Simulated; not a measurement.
# Optical response of a layer of SnO2 (model structure), part 2 of 2

Wanted: the polarisability per area and the absorbance of a SnO2 (model structure) sheet. The cell was made here by substitution or stacking, whether or not such a phase is known.

DFT, PBE, plane-wave PAW, default files, scalar-relativistic, independent-particle optical response without local fields.

So far: The structure; Relaxation.

## (3) Ground state and bands

First the ground state: is it a metal or has it a gap?

This step: DFT, PBE, plane-wave PAW, default files, scalar-relativistic, ground state.

The cell differs from the one that the last finished run ended in (c 28.469 → 17.020 Å).

File input.yaml:

```yaml
crystal:
  lattice:
    - [3.2270406535, 0.0, 0.0]
    - [-1.6135203267, 2.794699185, 0.0]
    - [0.0, 0.0, 17.02]
  atoms:
    - { symbol: Sn, position: [0.0, 0.0, 0.5] }
    - { symbol: O, position: [0.6666666667, 0.3333333333, 0.559454896] }
    - { symbol: O, position: [0.3333333333, 0.6666666667, 0.440545104] }
kpoints:
  mp_grid: { grid: [9, 9, 1] }
  band_path:
    path:
      - [0.0, 0.0, 0.0]
      - [0.5, 0.0, 0.0]
      - [0.33333333, 0.33333333, 0.0]
      - [0.0, 0.0, 0.0]
    npoints: 20
scf:
  occupations: { method: fermi_dirac, width: 0.05 }
  n_extra_bands: 7
hamiltonian:
  xc: pbe
  pseudopotentials: { kind: paw }
output:
  forces: true
  stress: true
  populations: true
  write_bands: true
  write_density: true
  write_potential: true
  elf: true
  volumetric_format: npy
```

Started as:

```sh
$ dft run input.yaml --threads 4 --pin off --max-ram 8192MiB --backend cpu --events-out ev --progress --plain --runs-dir out
```

Numbers of over 12 decimals in the logs are rounded to 6 here.

What it wrote:

```text
[...]
Crystal: 3 atoms, lattice volume = 153.497 Å³
Basis set: ecut = 420 eV, 3069 PW (Γ), exchange–correlation on 48×48×240 points (8 copies of the dense FFT grid, shifted against one another)
Bands: 20, of which v1, the nominal top of the filled ones, is band 13 counted from 1 (12 counted from 0)
Symmetry: 12 space group operations
[...]
k-points: 12 of 81
[...]
SCF iter   1: F=—  HF=-7158.521740 eV  |F-HF|=—  |Δ(HF+E_count)|=         —  Δρ=1.59e-3  dr2=2.66e-3  ethr=1.77e-3  ⟨swp⟩=8.0  Hψ=1484  notcnv=0  defer=5
[...]
SCF iter   6: F=-7158.521547 eV  HF=-7158.521547 eV  |F-HF|=5.87e-8  |Δ(HF+E_count)|=   4.14e-6  Δρ=6.20e-6  dr2=6.15e-8  ethr=3.85e-10  ⟨swp⟩=19.1  Hψ=2335  notcnv=0
SCF 1 converged in 6 iterations: F = -7158.521547 eV  dr2 = 6.15e-8
[...]
NSCF: frozen V_eff on 61 k-points
WARN: The output density's exchange-correlation potential varies sharply where the density is thin. Do not read a vacuum level from v_tot or v_xc, or from such a field of the output density. On a cell that repeats whose density bears no net charge and no dipole along the vacuum's axis use v_es (v_loc + v_h of the components); under efield.dipole_correction with no amplitude use v_es + v_field, which holds any externa [...]
SCF converged after 6 iterations
Free energy (F): -7158.521547 eV
[...]
Internal energy: -7158.521547 eV  (E = F + TS)
E sigma→0 (E₀):  -7158.521547 eV
Fermi energy:    -2.893015 eV
[...]
--- Forces (eV/Å), atoms counted from 1 ---
  atom   1  Sn     0.00000000     0.00000000     0.00000000
  atom   2  O      0.00000000    -0.00000000    -0.00041628
  atom   3  O     -0.00000000     0.00000000     0.00041628
  max |Σ_I F_I| component: 1.85e-17 eV/Å
--- Stress (GPa, compression-positive) ---
        0.015047      -0.000000       0.000000
       -0.000000       0.015047      -0.000000
        0.000000      -0.000000       0.001576
  P = ⅓ Tr σ = 0.0106 GPa (0.106 kbar)
--- Band table (eV; the first three rows and the last of 12) ---
  k-point 0: bands = [... 9 lower, -5.4324, -4.9964, -4.9964, -4.8345, -1.6608, 1.4789, 3.7547, 3.9234, ... 3 higher]
  k-point 1: bands = [... 9 lower, -5.7400, -5.2937, -4.8606, -4.5785, -1.0808, 1.8997, 3.9430, 4.1708, ... 3 higher]
  k-point 2: bands = [... 9 lower, -6.2822, -5.5070, -4.7340, -4.4521, 0.0327, 2.6826, 4.3898, 4.9046, ... 3 higher]
  k-point 11: bands = [... 9 lower, -7.7619, -6.7992, -4.4207, -4.4207, 1.9601, 5.5381, 6.0263, 6.0263, ... 3 higher]
--- Löwdin populations: 3 sites ---
  site symbol       q [e]
     0     Sn     12.3098
     1      O      6.7718
     2      O      6.7718
  spilling = 0.005638 (of n_electrons = 26.000000)
```

Wall time 1.7 s (4 threads of AMD EPYC 7B13 (Zen 3), shared host); peak memory 0.48 GiB.

The column dr2 measures how far the density is from self-consistency, as an energy; F and HF (Harris–Foulkes) agree once it is small.

Numbers from this step:

- free energy: -7158.5215 eV
- Fermi energy: -2.893 eV
- gap by band count: 2.622 eV
- electrons: 26
- symmetry operations: 12
- gap on the k-mesh: 2.622 eV
- gap on the path: 2.616 eV
- least direct gap on the path: 3.161 eV

There is a gap, 2.62 eV on the path, so no carriers' term is needed.

Electronic bands along the path, in eV, zero at the Fermi level; v1 is the highest filled band, c1 the lowest empty one:

```csv
point,v4,v3,v2,v1,c1,c2,c3,c4
Γ,-2.54,-2.10,-2.10,-1.94,1.23,4.37,6.65,6.82
halfway,-3.53,-2.63,-1.82,-1.54,3.19,5.71,7.42,8.04
M,-4.23,-2.53,-1.76,-1.51,4.01,6.05,9.02,10.11
halfway,-4.63,-3.11,-1.74,-1.43,4.46,6.98,8.95,10.09
K,-4.87,-3.91,-1.53,-1.53,4.85,8.43,8.92,8.92
halfway,-3.80,-2.55,-2.04,-1.47,3.59,6.33,7.34,8.45
Γ,-2.54,-2.10,-2.10,-1.94,1.23,4.37,6.65,6.82
```

Valence density in the ca plane at fractional y = 0.000, with atoms of Sn within 0.2 Å of it. It is the smooth field of the valence electrons, not physical close to the nuclei.

Ten steps, logarithmic in the rise over the least value, from '0' (0 e/Å³) to '9' (14 e/Å³), each cell a mean:
```
00000000000000000002589731000000000000000000
00000000000000000012356421000000000000000000
00000000000000000012222222100000000000000000
00000000000000000122222222100000000000000000
00000000000000000012222222100000000000000000
00000000000000000012234321000000000000000000
00000000000000000002477631000000000000000000
00000000000000000002699741000000000000000000
```
Atoms in or near the plane, at fractional coordinates: Sn at (0.50, 0.00).

Electrostatic potential energy in the ca plane at fractional y = 0.000, with atoms of Sn within 0.2 Å of it. With pseudopotentials it is smooth inside the atoms' cores, unlike the true potential.

Ten even steps from '0' (-17 eV) to '9' (4 eV), each cell a mean:
```
99999999999999999872089505899999999999999999
99999999999999999985002037899999999999999999
99999999999999999987532468999999999999999999
99999999999999999987766678999999999999999999
99999999999999999987655678999999999999999999
99999999999999999986300157999999999999999999
99999999999999999974046116899999999999999999
99999999999999999861199604899999999999999999
```
Atoms in or near the plane, at fractional coordinates: Sn at (0.50, 0.00).

## (4) Spectrum

The spectrum is a sum over vertical transitions between filled and empty bands at the fixed density, so many empty bands are needed.

This step: DFT, PBE, plane-wave PAW, default files, scalar-relativistic, independent-particle optical response without local fields.

input.yaml, the sections that differ from step 3:

```yaml
kpoints:
  mp_grid: { grid: [9, 9, 1] }
scf:
  occupations: { method: fixed }
output:
  optics:
    e_range: [0, 12]
    de: 0.05
    sigma: 0.05
    nscf_kmesh: { grid: [18, 18, 1] }
    bands: { spectra_wanted_up_to: 12 }
# crystal, hamiltonian: as in step 3
```

What it wrote:

```text
[...]
Crystal: 3 atoms, lattice volume = 153.497 Å³
Basis set: ecut = 420 eV, 3069 PW (Γ)
Bands: 17, of which v1, the nominal top of the filled ones, is band 13 counted from 1 (12 counted from 0)
Symmetry: 12 space group operations
[...]
k-points: 12 of 81
[...]
SCF iter   1: F=—  HF=-7158.521192 eV  |F-HF|=—  |Δ(HF+E_count)|=         —  Δρ=1.57e-3  dr2=2.54e-3  ethr=1.77e-3  ⟨swp⟩=5.6  Hψ=1032  notcnv=0  defer=22
[...]
SCF iter  10: F=-7158.521551 eV  HF=-7158.521551 eV  |F-HF|=3.64e-12  |Δ(HF+E_count)|=  7.28e-12  Δρ=2.56e-9  dr2=1.84e-14  ethr=1.00e-12  ⟨swp⟩=9.2  Hψ=886  notcnv=0
SCF 1 converged in 10 iterations: F = -7158.521551 eV  dr2 = 1.84e-14
[...]
output.optics: what the bands over the 29 summed would add to eps1, eps2 and the energy-loss function is held between a lower and an upper bound (11 Lanczos steps). eps1, eps2 and their loss function (loss_summed_bands) are given on every row as the summed bands alone make them. Along an axis, on a row where the two bounds hold the loss function to about 1 % of the greater of itself and 0.5 % of |1/eps|, its cell (loss_completed) is given, with the completed eps1 and eps2 that it is formed of (a cell that is left empty reads nan in the table and null in the record). The two bounds hold it so along every axis on all 241 rows up to 12.000 eV. [rest of the remark cut]
SCF converged after 10 iterations
Free energy (F): -7158.521551 eV
[...]
Internal energy: -7158.521551 eV  (E = F + TS)
E sigma→0 (E₀):  -7158.521551 eV
Fermi energy:    -4.283166 eV
[...]
--- Band table (eV; the first three rows and the last of 12) ---
  k-point 0: bands = [... 9 lower, -5.4323, -4.9964, -4.9964, -4.8344, -1.6608, 1.4789, 3.7512, 3.9247]
  k-point 1: bands = [... 9 lower, -5.7400, -5.2936, -4.8606, -4.5784, -1.0808, 1.8998, 3.9404, 4.1720]
  k-point 2: bands = [... 9 lower, -6.2821, -5.5070, -4.7339, -4.4520, 0.0327, 2.6828, 4.3898, 4.9054]
  k-point 11: bands = [... 9 lower, -7.7619, -6.7992, -4.4206, -4.4206, 1.9600, 5.5380, 6.0264, 6.0264]
```

It took 10 s on 4 threads; peak memory 0.8 GiB; 38 s of CPU time.

Numbers from this step:

* static polarisability along x: 1.363 Å
* onset (0.5 % absorbance, or the direct gap if higher): 3.467 eV
* strongest absorbance peak: 7.804 eV
* peak absorbance: 21.44 %
* least direct gap on the mesh: 3.174 eV
* bands summed: 29
* spectra valid up to: 16.09 eV
* program's estimate of the k-sum error in Im epsilon: 0.22 %
* electrons in the f-sum: 9.268

Table of absorbance of the free sheet, E ∥ x or y by photon energy; read off at these points:

```csv
photon energy (eV),"absorbance of the free sheet, E ∥ x or y (%)"
3.00,0
3.50,0.575
4.00,3.31
4.50,3.19
5.00,3.19
5.50,3.46
6.00,2.66
6.50,5.99
7.00,5.70
7.50,8.66
7.80,21.4
8.00,14.5
8.25,16.2
8.50,10.0
9.00,7.44
9.50,9.78
9.75,10.3
10.00,3.35
10.50,2.62
11.00,4.52
11.50,4.94
12.00,5.92
```

The Im polarisability per area, E ∥ x or y by photon energy; read off at these points:

photon energy (eV), Im polarisability per area, E ∥ x or y (Å) and a bar:
```
    3.000       0.00 
    3.250       0.02 
    3.500       0.26 #
    3.750       0.72 ####
    3.850       1.41 ########
    4.000       1.35 #######
    4.250       1.24 #######
    4.500       1.15 ######
    4.750       1.08 ######
    5.000       1.04 ######
    5.250       1.01 #####
    5.500       1.02 #####
    5.750       0.91 #####
    6.000       0.72 ####
    6.250       0.78 ####
    6.500       1.54 ########
    6.750       1.42 ########
    7.000       1.36 #######
    7.250       1.49 ########
    7.500       2.00 ###########
    7.750       4.85 ##########################
    7.800       5.60 ##############################
    8.000       3.35 ##################
    8.250       3.73 ####################
    8.500       2.06 ###########
    8.750       1.57 ########
    9.000       1.41 ########
    9.250       1.38 #######
    9.500       1.80 ##########
    9.750       1.87 ##########
   10.000       0.54 ###
   10.250       0.45 ##
   10.500       0.40 ##
   10.750       0.61 ###
   11.000       0.68 ####
   11.250       0.72 ####
   11.500       0.71 ####
   11.750       0.69 ####
   12.000       0.82 ####
```

Re polarisability per area, E ∥ x or y against photon energy:

```csv
photon energy (eV),"Re polarisability per area, E ∥ x or y (Å)"
0.0,1.36
0.5,1.37
1.0,1.39
1.5,1.44
2.0,1.50
2.5,1.61
3.0,1.82
3.5,2.30
4.0,1.93
4.5,1.50
5.0,1.38
5.5,1.36
6.0,1.43
6.5,2.25
7.0,1.74
7.5,2.61
8.0,-0.221
8.5,-1.08
9.0,-0.552
9.5,-0.494
10.0,-0.780
10.5,-0.198
11.0,-0.0148
11.5,0.0837
12.0,0.584
```

## (5) Static response with local fields

A static field by perturbation theory: the induced potential is included, and the Born charges come with it.

This step: DFT, PBE, plane-wave PAW, default files, scalar-relativistic, static field response by perturbation theory with local fields.

input.yaml, the sections that differ from step 4:

```yaml
crystal:
  lattice:
    - [3.2270406535, 0.0, 0.0]
    - [-1.6135203267, 2.794699185, 0.0]
    - [0.0, 0.0, 17.02]
  atoms:
    - { symbol: Sn, position: [0.0, 0.0, 0.5] }
    - { symbol: O, position: [0.6666666667, 0.3333333333, 0.559454896] }
    - { symbol: O, position: [0.3333333333, 0.6666666667, 0.440545104] }
  periodic: [true, true, false]
dielectric: {}
# kpoints, scf, hamiltonian: as in step 4
# output: removed
```

What it wrote:

```text
[...]
Warning: crystal.symmetry: narrowed to the stabiliser of the run's FFT grids — unitary ops 12 → 6. A dielectric: run reduces its k-points by its symmetry operations and, unless it solves one direction alone, fills in the field directions that it does not solve by them, which is exact only for operations that map its FFT grids onto themselves: under any other, a row that it fills in would bear another direction's share of the grids' error, or an atom's Born charges a like atom's. Excluded: 6 operations. The run can therefore solve more perturbations, solve them on more k-points, or both, and cost more. [rest of the remark cut]
[...]
Crystal: 3 atoms, lattice volume = 251.147 Å³
Basis set: ecut = 420 eV, 5001 PW (Γ), exchange–correlation on 48×48×384 points (8 copies of the dense FFT grid, shifted against one another)
Bands: 17, of which v1, the nominal top of the filled ones, is band 13 counted from 1 (12 counted from 0)
Symmetry: 12 space group operations
k-points: 25 of 81 (irreducible under 2 space group operations, time reversal used)
[...]
SCF iter   1: F=—  HF=-7158.521177 eV  |F-HF|=—  |Δ(HF+E_count)|=         —  Δρ=1.25e-3  dr2=2.52e-3  ethr=1.77e-3  ⟨swp⟩=6.8  Hψ=2579  notcnv=0  defer=50
[...]
SCF iter   8: F=-7158.521336 eV  HF=-7158.521336 eV  |F-HF|=3.00e-11  |Δ(HF+E_count)|=  2.95e-10  Δρ=1.41e-7  dr2=3.67e-11  ethr=1.00e-12  ⟨swp⟩=19.6  Hψ=3228  notcnv=0
SCF 1 converged in 8 iterations: F = -7158.521336 eV  dr2 = 3.67e-11
[...]
DFPT response loops at Γ: preconditioner auto → none (the input reference at scf.mixing.eps_inf says where Resta's filter doesn't serve); β = 0.50; Broyden in place of MSR1
── the response to a field inside a basis, on 10×10×1 k-points: an SCF that follows is theirs, and a resumed run solves both again ──
Bands: 14, of which v1, the nominal top of the filled ones, is band 13 counted from 1 (12 counted from 0)
k-points: 30 of 100 (irreducible under 2 space group operations, time reversal used)
[...]
Eigensolver: Dense (30 Hₖ)
SCF iter   1: F=—  HF=-7158.522734 eV  |F-HF|=—  |Δ(HF+E_count)|=         —  Δρ=1.84e-4  dr2=1.51e-5  ethr=1.00e-1
[...]
SCF iter   4: F=-7158.522742 eV  HF=-7158.522742 eV  |F-HF|=4.91e-9  |Δ(HF+E_count)|=   3.33e-7  Δρ=4.51e-6  dr2=1.77e-8  ethr=4.86e-9
SCF 1 converged in 4 iterations: F = -7158.522742 eV  dr2 = 1.77e-8
[...]
SCF converged after 8 iterations
Free energy (F): -7158.521336 eV
[...]
Internal energy: -7158.521336 eV  (E = F + TS)
E sigma→0 (E₀):  -7158.521336 eV
Fermi energy:    -8.326644 eV
[...]
--- Band table (eV; the first three rows and the last of 25) ---
  k-point 0: bands = [... 9 lower, -9.4755, -9.0396, -9.0396, -8.8779, -5.7043, -2.5646, -0.2240, -0.2122]
  k-point 1: bands = [... 9 lower, -9.7833, -9.3371, -8.9039, -8.6218, -5.1243, -2.1437, -0.0447, 0.0341]
  k-point 2: bands = [... 9 lower, -10.3255, -9.5504, -8.7773, -8.4954, -4.0107, -1.3609, 0.3662, 0.7702]
  k-point 24: bands = [... 9 lower, -11.1798, -9.9318, -8.8547, -8.3266, -2.6589, 0.2793, 0.6894, 2.4780]
--- Dielectric response (ions clamped): 3 representative field directions + reference, inside a basis on a mesh of 100 k-points (Σ response iterations 18) ---
  ε∞ (high-frequency dielectric tensor):
        1.600202    -0.000000    -0.000000
       -0.000000     1.600202    -0.000000
       -0.000000    -0.000000     1.107538
  α∞ (the layer's polarisability for a field applied outside it; Å, Gaussian; ε∞ is over the cell's 27.848 Å):
        1.330077    -0.000000    -0.000000
       -0.000000     1.330077    -0.000000
       -0.000000    -0.000000     0.238309
  Born effective charges Z* (e; rows j = field, columns β = displacement):
    site 0:
         4.53212   -0.00000   -0.00000
        -0.00000    4.53212   -0.00000
        -0.00000   -0.00000    0.73377
    site 1:
        -2.26606    0.00000    0.00000
         0.00000   -2.26606    0.00000
         0.00000    0.00000   -0.36688
    site 2:
        -2.26606    0.00000    0.00000
         0.00000   -2.26606    0.00000
         0.00000    0.00000   -0.36688
  Z* charge neutrality: 2.206e-3 e pre-enforcement
  solved inside a basis spanned on kpoints, on 10×10×1 k-points, its susceptibility summed on 14×14×1: ε∞ is read to err by 3.1e-3, Z* by 1.9e-2 e (field_mesh: kpoints solves on kpoints); Z* is corrected for what the basis lacks
```

Elapsed: 23 s, on 4 threads; peak memory 0.95 GiB.

This step gave:

- static polarisability along x: 1.330 Å

Polarisability per area with local fields (Å):

```
1.33 0.00 0.00
0.00 1.33 0.00
0.00 0.00 0.24
```

Diagonal elements. Born, by row:

```csv
atom,Z*xx (e),Z*yy (e),Z*zz (e)
Sn1,4.532,4.532,0.734
O2,-2.266,-2.266,-0.367
O3,-2.266,-2.266,-0.367
```

The principal values of the polarisability per area with local fields are 0.24, 1.33 and 1.33 Å.

## (6) Outcome

| Item | Value |
| --- | --- |
| gap on the path | 2.62 eV |
| least direct gap on the path | 3.16 eV |
| static polarisability along x | 1.36 Å |
| onset (0.5 % absorbance, or the direct gap if higher) | 3.47 eV |
| strongest absorbance peak | 7.80 eV |
| peak absorbance | 21.4 % |
| static polarisability along x (static response with local fields) | 1.33 Å |

**Reading.** At this level (PBE, independent particles) the SnO2 sheet has a static in-plane polarisability of 1.36 Å (1.33 Å with local fields) and absorbs 0.0 % of green light at normal incidence. The gap is indirect (2.62 eV), so absorption without phonons can begin only at the direct gap of 3.16 eV. In the base run the highest peak of the absorbance is 21.4 % of normally incident light, at 7.80 eV (E ∥ x, up to 12 eV). With local fields and the functional's kernel the static response is 1.33 against 1.36 for independent particles (-2 %). In the base spectrum excitons and phonon-assisted transitions are missing, and so are local fields; PBE gaps are as a rule too small, which pulls the onset down and the polarisability up. In the base run ε includes the program's bounded estimate of what the bands above those summed add. Spin-orbit coupling is left out although heavy atoms are present. In the base run the cell is 17.0 Å high, and the in-plane polarisability is (ε − 1) times that height over 4π; a run in another cell uses its own height.

[Logs are printed without paths, hosts, clocks, repeated set-up lines and the standing remarks that a program may print on its own settings, such as how far it seeks lower states.]

[Hosts, paths, dates, database ids (printed as entryN), source tags and the programs' standing remarks are cut or masked in the printed files.]
